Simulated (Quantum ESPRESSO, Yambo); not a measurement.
# Quasiparticle gap of Cu2O (Cuprite) in Yambo, part 3 of 3

Wanted: ground state, empty states, screening and self-energy for Cu2O (Cuprite).

Quantum ESPRESSO 7.5 and Yambo 5.3.0; LDA and many-body steps on it, plane waves. Known limits of the many-body steps: not at the basis limit; d shell near the gap, gap tends to lie low; coarse k mesh.

So far. Step 3 (Bands along the symmetry lines): The gap is 0.508 eV, as in the run before at this level. Step 4 (Empty states on the mesh, 4×4×4 mesh, 158 bands): On this mesh the gap is 0.508 eV.

The database entry behind the starting cell differs from later determinations by our own check (0.1 to 0.3 % short, probably kX units), so it need not match the best structure at ambient conditions.

In doubt: a PseudoDojo file used here is known to give poor structures and forces, which bears on pressures, cells, forces and phonons.

**6. Screening and self-energy, 4×4×4 mesh, 158 bands, screening to 122.5 eV**

Now the one-shot GW correction: screening in the RPA, then the self-energy of the levels asked for.

This step: G0W0 on LDA, plane waves, norm-conserving pseudopotentials.

gw1.in

```
HF_and_locXC
gw0
dyson
ppa
em1d
rim_cut
RandQpts= 1000000
RandGvec= 1 RL
EXXRLvcs= 76 Ry
VXCRLvcs= 304 Ry
Chimod= "HARTREE"
% BndsRnXp
 1 | 158 |
%
NGsBlkXp= 9 Ry
% LongDrXp
 1 | 1 | 1 |
%
% GbndRnge
 1 | 158 |
%
DysSolver= "n"
ExtendOut
PPAPntXp= 27.21138 eV
% QPkrange
 1 | 10 | 30 | 48 |
%
```

Launch:

```bash
$ OMP_NUM_THREADS=1 mpirun -n 4 yambo -F gw1.in -J gw1 -C gw1 > gw1.log
```

Output:

```text
 Yambo, version 5.3.0

 [02] CORE Variables Setup
 =========================

  [... cell, symmetries and grids as in the set-up ...]

  [02.05] Energies & Occupations
  ==============================

  [X] === General ===
  [X] Electronic Temperature                        :  0.000000  0.000000 [eV K]
  [X] Bosonic    Temperature                        :  0.000000  0.000000 [eV K]
  [X] Finite Temperature mode                       : no
  [X] El. density                                   :  0.11383E+25 [cm-3]
  [X] Fermi Level                                   :  10.91997 [eV]

  [X] === Gaps and Widths ===
  [X] Conduction Band Min                           :  0.507930 [eV]
  [X] Valence Band Max                              :  0.000000 [eV]
  [X] Filled Bands                                  :   44
  [X] Empty Bands                                   :   45  158
  [X] Direct Gap                                    :  0.507930 [eV]
  [X] Direct Gap localized at k                     :  1
  [X] Indirect Gap                                  :  0.507930 [eV]
  [X] Indirect Gap between kpts                     :  1  1
  [X] Last valence band width                       :  0.668997 [eV]
  [X] 1st conduction band width                     :  1.887454 [eV]

 [03] Transferred momenta grid and indexing
 ==========================================

 IBZ Q-points                                      :  10
 BZ  Q-points                                      :   64

 K/Q-points units:
 rlu = crystal or reduced units; cc = cartesian coordinates; iku = interal k-units

 Q [ 1]         [rlu]:  0.000000  0.000000  0.000000
 Q [ 2]         [rlu]:  0.000000  0.000000  0.250000
 Q [ 3]         [rlu]:  0.000000  0.000000 -0.500000
 Q [ 4]         [rlu]:  0.000000  0.250000  0.250000
 Q [ 5]         [rlu]:  0.000000  0.250000 -0.500000
 Q [ 6]         [rlu]:  0.000000 -0.500000 -0.500000
 Q [ 7]         [rlu]:  0.250000  0.250000  0.250000
 Q [ 8]         [rlu]:  0.250000  0.250000 -0.500000
 Q [ 9]         [rlu]:  0.250000 -0.500000 -0.500000
 Q [10]         [rlu]: -0.500000 -0.500000 -0.500000

 [04] Coloumb potential Random Integration (RIM)
 ===============================================

  [04.01] RIM initialization
  ==========================

  * Diagonal components only detected *

  8 x (sBL volume)        :  0.059433 [a.u.]
  sBZ random points       :  1000000
  Points outside the sBZ  :   7992674
  RL volume               :  0.475460 [a.u.]
  Integrated volume       :  0.475896 [a.u.]

  [04.02] RIM integrals
  =====================

  Gamma point sphere radius             :  0.070788 [a.u.]
  Points outside the sphere             :   799758
  [Int_sBZ(q=0) 1/q^2]*(Vol_sBZ)^(-1/3) =:  7.677921
                                 should be <:  7.795600

  Summary of Coulomb integrals for non-metallic bands |Q|[au] RIM/Bare

  Q [1] 0.100000E-4 0.984904 * Q [2] 0.195124 1.050352
  Q [4] 0.275947 1.049366 * Q [7] 0.337965 1.034451
  Q [3] 0.390249 1.019613 * Q [5] 0.436311 1.017741
  Q [8] 0.477955 1.015471 * Q [6] 0.551895 1.012059
  Q [9] 0.585373 1.010860 * Q [10] 0.675930 1.008585

 [05] Dipoles
 ============

  [05.01] Setup: observables and procedures
  =========================================

  [WARNING] [x,Vnl] slows the Dipoles computation. To neglect it rename the ns.kb_pp file

 [06] Dynamic Dielectric Matrix (PPA)
 ====================================

 [WR./gw1//ndb.pp]---------------------------------------------------------------
  Brillouin Zone Q/K grids (IBZ/BZ)                :   10   64   10   64
  RL vectors                                       :   7153 [WF]
  Coulomb cutoff potential                         : none
  Electronic Temperature                           :  0.000000 [K]
  Bosonic    Temperature                           :  0.000000 [K]
  PPA    diel. fun.  energies                      : Slater exchange(X)+Perdew & Wang(C)
  wavefunctions                                    : Slater exchange(X)+Perdew & Wang(C)
  Global Gauge                                     : length
  X matrix size                                    :  257
  X band range                                     :    1  158
  X e/h energy range                               : -1.000000 -1.000000 [eV]
  X Time ordering                                  : R
  X Hxc Kernel                                     : HARTREE
  X Drude frequency                                :  0.000000  0.000000
  X poles                                          :  100.0000 [o/o]
  RL vectors in the sum                            :   7153
  [r,Vnl] included                                 : yes
  Field direction                                  :  0.577350E-5  0.577350E-5  0.577350E-5
  BZ energy Double Grid                            : no
  BZ energy DbGd points                            : 0
  BZ Q point size factor                           : -1.000000
  X Optical Averaged directions                    : none

 [07] Local Exchange-Correlation + Non-Local Fock
 ================================================

 [VXC] Plane waves :   46753
 [EXS] Plane waves :   5887

 QP @ state[ 1 ] K range:   1  10
 QP @ state[ 1 ] b range:   30   48

 [xc] Functional : Slater exchange(X)+Perdew & Wang(C)
 [xc] LIBXC used to calculate xc functional
  PP Number of Atomic Species                      :  2
  NLCC RL compoments                               :   46753
  PP Number of Atomic Species                      :  2
  NLCC RL compoments                               :   46753

 [xc] E_xc :  -76.19107 [Ha]
      E_xc :  -152.3821 [Ry]

  Local XC kind (lXC) : Slater exchange(X)+Perdew & Wang(C)
  Non-Local XC kind (nlXC) : Hartree-Fock

  Corrections @ K [1] :  [eV]
 <30|nlXC|30> = -36.28906 -0.59890E-17 <30|lXC|30> = -28.18331  0.000000
 <31|nlXC|31> = -40.08556 -0.28967E-17 <31|lXC|31> = -31.02833 -0.18882E-14
 <32|nlXC|32> = -40.08557 -0.15420E-16 <32|lXC|32> = -31.02834  0.18882E-15
 <33|nlXC|33> = -39.92172  0.52256E-17 <33|lXC|33> = -31.20511  0.47204E-16
 <34|nlXC|34> = -39.92177 -0.71599E-17 <34|lXC|34> = -31.20512  0.11329E-14
 <35|nlXC|35> = -39.92177 -0.17745E-17 <35|lXC|35> = -31.20511  0.70806E-16
 <36|nlXC|36> = -40.98179 -0.50839E-17 <36|lXC|36> = -31.75827 -0.11801E-15
 <37|nlXC|37> = -40.98174 -0.32736E-17 <37|lXC|37> = -31.75827  0.47204E-16
 <38|nlXC|38> = -40.98178  0.14654E-17 <38|lXC|38> = -31.75827  0.000000
 <39|nlXC|39> = -40.55243  0.12676E-17 <39|lXC|39> = -31.87950  0.18882E-15
[...]
Corrections @ K [2] :  [eV]
[...]
Corrections @ K [3] :  [eV]
[...]
Corrections @ K [4] :  [eV]
[...]
Corrections @ K [5] :  [eV]
[...]
[... 4 further k-points ...]
  Corrections @ K [10] :  [eV]
[...]
<44|nlXC|44> = -35.69510  0.11763E-19 <44|lXC|44> = -29.00879  0.000000
 <45|nlXC|45> = -8.662325  0.74312E-18 <45|lXC|45> = -12.85189  0.23602E-16
 <46|nlXC|46> = -8.662437  0.18965E-17 <46|lXC|46> = -12.85189  0.70806E-16
 <47|nlXC|47> = -8.662181  0.19707E-18 <47|lXC|47> = -12.85189  0.23602E-16
 <48|nlXC|48> = -15.43164 -0.69071E-18 <48|lXC|48> = -20.84903 -0.94408E-16

  [07.01] Hartree-Fock occupations report
  =======================================

  [Hartree-Fock] === General ===
  [Hartree-Fock] Electronic Temperature             :  0.000000  0.000000 [eV K]
  [Hartree-Fock] Bosonic    Temperature             :  0.000000  0.000000 [eV K]
  [Hartree-Fock] Finite Temperature mode            : no
  [Hartree-Fock] El. density                        :  0.11383E+25 [cm-3]
  [Hartree-Fock] Fermi Level                        :  10.91997 [eV]

  [Hartree-Fock] === Gaps and Widths ===
  [Hartree-Fock] Conduction Band Min                :  2.893939 [eV]
  [Hartree-Fock] Valence Band Max                   : -5.896919 [eV]
  [Hartree-Fock] Filled Bands                       :   44
  [Hartree-Fock] Empty Bands                        :   45  158
  [Hartree-Fock] Direct Gap                         :  8.790858 [eV]
  [Hartree-Fock] Direct Gap localized at k          :  1
  [Hartree-Fock] Indirect Gap                       :  8.790858 [eV]
  [Hartree-Fock] Indirect Gap between kpts          :  1  1
  [Hartree-Fock] Last valence band width            :  1.330227 [eV]
  [Hartree-Fock] 1st conduction band width          :  3.691011 [eV]

 [08] Dyson equation: Newton solver
 ==================================

  [08.01] G0W0 (W PPA)
  ====================

  [  GW  ] Bands range     :    1  158
  [GW/PPA] G damping       :  0.100000 [eV]

  QP @ state[ 1 ] K range:   1  10
  QP @ state[ 1 ] b range:   30   48

   Sc/G bands                                       :    1  158
   Sc/G damping                                     :  0.100000 ev
   Sc bands terminator                              : no
   Sx RL components                                 :   5887

   QP @ state[ 1 ] K range                          :   1  10
   QP @ state[ 1 ] b range                          :   30   48
   GF energies kind                                 : Slater exchange(X)+Perdew & Wang(C)
   GF WF`s kind                                     : Slater exchange(X)+Perdew & Wang(C)
   Xs energies kind                                 : Slater exchange(X)+Perdew & Wang(C)
   Xs WF`s kind                                     : Slater exchange(X)+Perdew & Wang(C)

 [11] Game Over & Game summary
```

This step gave:

- G0W0 gap on the mesh: 1.350 eV
- starting gap on the mesh: 0.5079 eV
- k of the valence top: 0, 0, 0
- k of the conduction bottom: 0, 0, 0
- least direct G0W0 gap on the computed points: 1.350 eV
- Z at the valence top: 0.7343
- Z at the conduction bottom: 0.7429

The gap on the mesh goes from 0.51 eV to 1.35 eV, a correction of +0.84 eV.

Limits: finite bands, cutoff and mesh; d shell near the gap, gap tends to lie low; coarse k mesh. v1 is the top filled band, c1 the lowest empty one. The levels before and after the correction (eV, zero at the valence-band top of each column):

```
           conduction bottom  valence top
Kohn-Sham               0.51         0.00
     G0W0               1.35         0.00
```

```
             level  energy (eV)
Kohn-Sham     Γ v4       -1.455
Kohn-Sham  Γ v3-v1        0.000
Kohn-Sham     Γ c1        0.508
Kohn-Sham  Γ c2-c3        1.194
Kohn-Sham     Γ c4        7.818
     G0W0     Γ v4       -1.707
     G0W0  Γ v3-v1        0.000
     G0W0     Γ c1        1.350
     G0W0  Γ c2-c3        1.520
     G0W0     Γ c4        8.852
```

**7. Where the time went**

Times are wall times on the hardware named with each run, good to a factor of about two.

```csv
step,time,memory (GiB)
ground state,28 s,0.45
bands along the symmetry lines,14 s,0.31
empty states on the mesh,23 s,0.54
```

**8. Results**

```
LDA gap              : 0.51 eV, direct
G0W0 gap on the mesh : 1.35 eV
GW settings          : 4×4×4 mesh, 158 bands, screening to 122.5 eV, Godby-Needs plasmon pole
known limits         : not at the basis limit; d shell near the gap, gap tends to lie low; coarse k mesh
```

G0W0 moves the gap on the mesh from 0.51 eV to 1.35 eV (+0.84 eV), with Z of 0.73 and 0.74 at the edges. The dearest step here is «screening and self-energy». Bands and cutoff are finite, so the gap is not at the basis limit. The miss can reach some tenths of an eV and take either sign; the mesh is an error of its own. The 4×4×4 mesh is coarse for this cell, which bears on the long-range parts of exchange and screening. A d shell, filled or nearly so, lies near the gap. One-shot GW converges very slowly in bands there, not always from below, and on a semilocal start the gap tends to come out low; starts rich in exact exchange can overshoot instead.

[Paths, hosts, dates, memory and timing lines, banners, echoed tables and standing remarks are left out of the program output.]

[Logs are printed without paths, hosts, clocks, repeated set-up lines and the standing remarks that a program may print on its own settings, such as how far it seeks lower states.]

[Runs of the session that timed out or met a known fault of the program may be left out.]

[Hosts, paths, dates, database ids (printed as entryN), source tags and the programs' standing remarks are cut or masked in the printed files.]
